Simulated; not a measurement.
# O_i (6-fold void) (−2) in a 96-atom cell of HfO2 (P2_1/c), part 2 of 2

How does the lattice of HfO2 (P2_1/c) respond to O_i (6-fold void) at charge −2, and which states lie at the filling edge? The model is a cell of 96 host atoms with 1 O put in.

Plane-wave PAW DFT, r2SCAN; relaxation and single points of a defect supercell at fixed charge in a uniform background.

So far: The structure; Relaxation, r2SCAN.

## Step 3: Single point

Level of this step: plane-wave PAW DFT, r2SCAN; single point of a charged defect supercell on the structure relaxed with r2SCAN; PAW set soft_1.

Defect states can disperse in a cell of this size, so the energy is taken again at a 2×2×2 shifted mesh, on the relaxed structure. This run also reports how far each state near the gap is spread, and the spin density at the nuclei.

The sampling is now a 2×2×2 shifted mesh.

Contents of qm2_M2.point/input.yaml:

```yaml
crystal:
  checkpoint: "../qm2_M2.relax.run"
  host: checkpoint
total_charge: -2
basis:
  ecutwfc: 500
  xc_grid: 2
hamiltonian:
  xc: r2scan
  pseudopotentials: { kind: paw, paw: { folder: soft_1 } }
kpoints:
  mp_grid: { grid: [2, 2, 2], shift: [0.5, 0.5, 0.5] }
magnetization:
  spin_polarized: true
  initial_magnetization: 2
  spin_locking: { lock_magnetization: hard }
scf:
  occupations: { method: fermi_dirac, width: 0.01 }
  max_iter: 100
output:
  forces: true
  eigenvalues: true
  charged_corrections:
    epsilon: [[5.04, 0.0, 0.14], [0.0, 5.07, 0.0], [0.14, 0.0, 4.75]]
    static_epsilon: [[20.65, 0.0, 1.35], [0.0, 18.84, 0.0], [1.35, 0.0, 15.26]]
    defect_position: [0.434648, 0.235182, 0.483403]
  eigenstates: { localisation: true }
  populations: true
  efg: {}
checkpoint:
  read: "../qm2_M2.relax.run"
  write: "../qm2_M2.point.run"
  compress: false
  write_wavefunctions: false
  write_every: 100000
```

Run with:

```console
> dft run input.yaml --threads 5 --pin off --max-ram 37683MiB --backend cuda --events-out ev --progress --plain --runs-dir out
```

Numbers of over 12 decimals in the logs are rounded to 6 here.

The log of the run:

```text
[...]
crystal.checkpoint: the structure is that of <dir>, a `relax` run, at its step 21: its result, under r2scan at a charge of -2 e; 97 atoms read, 0 with a starting moment; crystal.structure_sha256 for this input is
Hf: output.efg is read without spin–orbit coupling, which moves field gradients at and beside such atoms by some per cent and up to a factor of two; PAW files take it under magnetization.noncollinear and magnetization.spin_orbit
[...]
concurrent solve slots: 4 of 5 are kept, ahead of what memory takes: no pass of the eigensolver takes more rounds on 4
[...]
GPU FFT provider: cuFFT
GPU libraries: cuBLAS 13.8.2, cuFFT 12.4.0, cuSOLVER 12.3.4
Crystal: 97 atoms, lattice volume = 1107.655 Å³
Basis set: ecut = 500 eV, 28081 PW (Γ), exchange–correlation on 150×160×160 points (8 copies of the dense FFT grid, shifted against one another)
Bands: 736, of which v1, the nominal top of the filled ones, is band 612 counted from 1 (611 counted from 0)
Symmetry: 1 space group operations
[...]
k-points: 4 of 8 (time reversal used)
[...]
Stability of the state it starts from, as read at its close in the collinear treatment: not read, because the mixer in use, unlike msr1, does not test its closes by its own steps (another_mixer); its run was given moments
Starting moments: Σ|m| = 2 μB on 97 of 97 sites; this step starts from the density that it was given
[...]
GPU buffer pool allocated for 480000 grid points (all kernels)
[...]
SCF iter  10: F=-540601.422845 eV  HF=-540601.422845 eV  |F-HF|=1.16e-8  |Δ(HF+E_count)|=   5.25e-8  Δρ=1.11e-6 (↑1.07e-6 ↓1.11e-6)  dr2=3.29e-8  dr2_τ=5.83e-10  dr2_m=5.30e-10  M=2.000 μB ∫|m|=2.201 μB  ethr=8.17e-12  ⟨swp⟩=5.2  Hψ=16318  notcnv=0
SCF 1 converged in 10 iterations: F = -540601.422845 eV  dr2 = 3.29e-8
[...]
this state was not tested for a lower state beside it, because the mixer in use, unlike msr1, does not test its closes by its own steps (another_mixer; see scf.mixing.algorithm and scf.lower_state_search)
SCF converged after 10 iterations
Magnetization: 2.0000 μB (613.0000 up, 611.0000 down)
Absolute magnetization: 2.2171 μB (∫|ρ↑−ρ↓|, with the PAW one-centre terms)
[...]
Per-site moments (μB) at R_I (Å): [(0.00250251, 0.845995), (-0.00207544, 0.849081), (0.00842762, 0.840522), [... 94 left out ...]
Free energy (F): -540601.422845 eV
[...]
Internal energy: -540601.422639 eV  (E = F + TS)
E sigma→0 (E₀):  -540601.422742 eV
Entropy (-TS):   -0.000206 eV (-0.002 meV/atom)
Fermi energy:    16.087067 (↑ 17.463195, ↓ 13.898890) eV
[...]
--- Forces (eV/Å), atoms counted from 1 ---
  atom   1  Hf     0.01236331    -0.00147401    -0.00011731
  atom   2  Hf    -0.02874240     0.02458862     0.00959070
  [... 2 atoms left out ...]
  atom   5  O     -0.01686250    -0.02264662     0.01383490
  [... 5 atoms left out ...]
  atom  11  O      0.00953173    -0.01321426    -0.02325990
  [... 3 atoms left out ...]
  atom  15  Hf    -0.01980096    -0.00599649    -0.01601117
  [... 3 atoms left out ...]
  atom  19  O      0.01579237     0.03473676     0.01037219
  [... 2 atoms left out ...]
  atom  22  O      0.01049903    -0.01338025     0.00877863
  [... 26 atoms left out ...]
  atom  49  Hf     0.01353196     0.00923394     0.00243849
  [... 10 atoms left out ...]
  atom  60  O      0.00584132     0.01809202    -0.00396294
  [... 8 atoms left out ...]
  atom  69  O     -0.00630144     0.01023420     0.01501334
  [... 27 atoms left out ...]
  atom  97  O     -0.00113726    -0.00712448     0.01158770
  max |Σ_I F_I| component: 2.01e-3 eV/Å
--- PAW observables at the nuclei: V_zz in 10²¹ V/m², potentials from the cell's mean, atoms counted from 1 ---
  [... 2 lines on atoms farther from the defect left out ...]
  atom   2  Hf V_zz =    -8.835321   η = 0.7680   by run symmetry: allowed
            electrostatic potential = -14185.135213 V   contact ρ = 8672064.317328 e/Å³   contact ρ_s (e/Å³): all electrons -0.632714, valence -0.608117
  [... 4 lines on atoms farther from the defect left out ...]
  atom   5  O  V_zz =    -0.954805   η = 0.4376   by run symmetry: allowed
[...]
atom  11  O  V_zz =    -4.117308   η = 0.3756   by run symmetry: allowed
[...]
atom  15  Hf V_zz =   -13.482079   η = 0.1920   by run symmetry: allowed
[...]
atom  19  O  V_zz =    +1.478785   η = 0.4819   by run symmetry: allowed
[...]
atom  22  O  V_zz =    +6.450924   η = 0.3884   by run symmetry: allowed
[...]
atom  49  Hf V_zz =   +18.720835   η = 0.9583   by run symmetry: allowed
[...]
atom  60  O  V_zz =    -1.498314   η = 0.7522   by run symmetry: allowed
[...]
atom  69  O  V_zz =    -1.479674   η = 0.6879   by run symmetry: allowed
[...]
atom  97  O  V_zz =   +12.833156   η = 0.3114   by run symmetry: allowed
[...]
F Makov-Payne    = n/a  (the rows are of the electrons' constant alone; dft place-levels tells what screens the charge)
[...]
--- Band table (eV; the first three rows and the last of 8) ---
[...]
[... further k-points left out ...]
--- Löwdin populations: 97 sites ---
  site symbol       q [e]    m [muB]
     0     Hf     24.5222     0.0071
     1     Hf     24.5182    -0.0142
  [... 2 atoms left out ...]
     4      O      6.7321    -0.0000
  [... 5 atoms left out ...]
    10      O      6.6633     0.0185
  [... 3 atoms left out ...]
    14     Hf     24.5484    -0.0121
  [... 3 atoms left out ...]
    18      O      6.7182     0.0062
  [... 2 atoms left out ...]
    21      O      6.5777     0.3951
  [... 26 atoms left out ...]
    48     Hf     24.5032    -0.0052
  [... 10 atoms left out ...]
    59      O      6.6776     0.0452
  [... 8 atoms left out ...]
    68      O      6.6676    -0.0001
  [... 27 atoms left out ...]
    96      O      6.5218     0.5923
  spilling = 0.002735 (of n_electrons = 1224.000000)
```

Wall time 53 s (1 × NVIDIA H100 80GB HBM3 with 5 threads of AMD EPYC 7R13 (Zen 3), shared host); peak memory 5.3 GiB; 3.6 min of CPU time.

The column dr2 measures how far the density is from self-consistency, as an energy; F and HF (Harris–Foulkes) agree once it is small.

Under r2SCAN at a 2×2×2 shifted mesh the largest force component on this structure is 0.06 eV/Å.

States next to the filling edge at the first k-point, on the run's own zero (eigenstates.tsv). The participation number counts the atoms that a state is spread over, of 97; bands count from 0.

```csv
spin,band,energy (eV),occupation,participation,largest share on,share
down,605,12.283,1.00,46.6,O97,0.06
down,606,12.329,1.00,37.3,O12,0.05
down,607,12.364,1.00,35.1,O60,0.08
down,608,12.502,1.00,22.2,O72,0.07
down,609,12.568,1.00,22.1,O12,0.07
down,610,13.033,1.00,5.2,O11,0.35
down,611,14.765,0.00,2.9,O97,0.48
down,612,17.469,0.00,59.3,Hf13,0.03
down,613,17.571,0.00,57.7,Hf73,0.04
down,614,17.708,0.00,63.1,Hf16,0.03
down,615,17.779,0.00,40.9,Hf3,0.08
up,607,12.332,1.00,45.8,O84,0.06
up,608,12.430,1.00,22.0,O72,0.09
up,609,12.567,1.00,20.6,O12,0.07
up,610,12.733,1.00,7.7,O97,0.23
up,611,12.937,1.00,5.3,O11,0.36
up,612,17.394,1.00,54.2,Hf37,0.04
up,613,17.524,0.00,56.4,Hf73,0.04
up,614,17.655,0.00,62.3,Hf13,0.04
up,615,17.727,0.00,42.5,Hf3,0.07
up,616,17.771,0.00,52.9,Hf88,0.05
up,617,17.814,0.00,44.4,Hf49,0.09
```

Under r2SCAN at the first k-point of a 2×2×2 shifted mesh, the highest filled state is spin up, spread over 54 of 97 atoms, and the lowest empty one, 2.63 eV below it, is spin down, spread over 3 of 97 atoms.

Löwdin populations of the atoms near the centre, and their excess over far atoms of the same element, which can also hold differences between inequivalent host sites (the log counts sites from 0):

```csv
atom,distance from the centre (Å),electrons,excess
O97,0.64,6.522,-0.186
Hf15,1.93,24.548,0.017
O19,2.10,6.718,0.011
O60,2.15,6.678,-0.030
O69,2.35,6.668,-0.040
Hf49,2.49,24.503,-0.028
O22,2.52,6.578,-0.130
O5,2.62,6.732,0.024
```

The largest moments in the atoms' spheres: O97 0.53, O22 0.36, O60 0.04, O93 0.02, Hf37 0.02, Hf86 0.02 μB.

Isotropic hyperfine couplings from the contact spin densities (Fermi contact term with core polarisation, no dipolar part), the largest:

```csv
atom,isotope,distance from the centre (Å),contact spin density (e/Å³),A (MHz)
O97,17O,0.64,0.767,-34.5
O22,17O,2.52,0.629,-28.3
Hf15,177Hf,1.93,-0.825,-11.1
Hf2,177Hf,2.64,-0.633,-8.5
Hf88,177Hf,3.80,-0.535,-7.2
O60,17O,2.15,0.113,-5.1
Hf49,177Hf,2.49,-0.259,-3.5
Hf13,177Hf,5.32,-0.242,-3.3
Hf85,177Hf,6.60,-0.229,-3.1
Hf62,177Hf,6.19,-0.223,-3.0
```

From the caveats of place-levels on the r2SCAN run of this state at a 2×2×2 shifted mesh, each cut to its opening words:

- charge −2 (2 μB): it parts from the run at its places by a charge that spreads by about 2.3 Å along one vector (1.8 Å or more is wide), by the spins about the atoms, where the [...]
- charge −2 (2 μB): its moments are held at its close (magnetization.spin_locking), by a field of 1.323 eV a Bohr magneton, and its energy and levels are of the state that this [...]
- charge −2 (2 μB): flagged: stability check not made

## Step 4: Outcome

| Item | Value |
| --- | --- |
| charge | −2 |
| total moment | 2.00 μB, locked in the input |
| energy over the lowest state of this charge, uncorrected | 3.68 eV |
| energy gained in the first finished relaxation of this state as set up | 5.33 eV, from the start as set up |
| largest displacement from the places given at the start | 0.67 Å |
| neighbours of O97 | O 2.07, Hf 2.10, Hf 2.21, Hf 2.30, O 2.30, O 2.51, O 2.56 Å |
| highest filled state at the first k-point | spin up, spread over 54 of 97 atoms |
| lowest empty state at the first k-point | 2.63 eV below it, spin down, spread over 3 of 97 atoms |
| largest moment in an atom's sphere | 0.53 μB on O97 |

In words: At charge −2 the cell relaxes by 5.33 eV from its start (a figure that depends in part on that start) in its first finished relaxation; after the last one (r2SCAN) atoms stand up to 0.67 Å from the places given at the start; at the first k-point the highest filled state is spread over 54 of 97 atoms and the lowest empty one lies 2.63 eV below it. place-levels (r2SCAN) holds charge −2 at 0 μB (lowest) and 2 μB (3.61 eV over the lowest), and puts (−1/−2) at 1.31 eV (no change of the lowest state) above the valence top, with a gap of 4.60 eV. Another run of this charge, with another spin or start, lies 3.68 eV lower under r2SCAN at a 2×2×2 shifted mesh, so this is not the ground state. The energy fell by 5.332 eV from the randomly displaced start; against the sites as typed, O11 ends farthest off, by 0.67 Å, once the mean shift is taken out. O97 ends 0.64 Å from where it was put, so the defect's name tells the start alone. Keep in mind: r2SCAN makes the gap too small and tends to spread out bound carriers; spin–orbit coupling, which can matter with heavy atoms, is left out.

[Logs are printed without paths, hosts, clocks, repeated set-up lines and the standing remarks that a program may print on its own settings, such as how far it seeks lower states.]

[Hosts, paths, dates, database ids (printed as entryN), source tags and the programs' standing remarks are cut or masked in the printed files.]

[A defect's name tells the site on which it was built; relaxed atoms can leave that site.]

[For some hosts the program warned that the k-mesh of the response run may be too coarse for force constants and the static dielectric constant; such warnings are not shown here.]
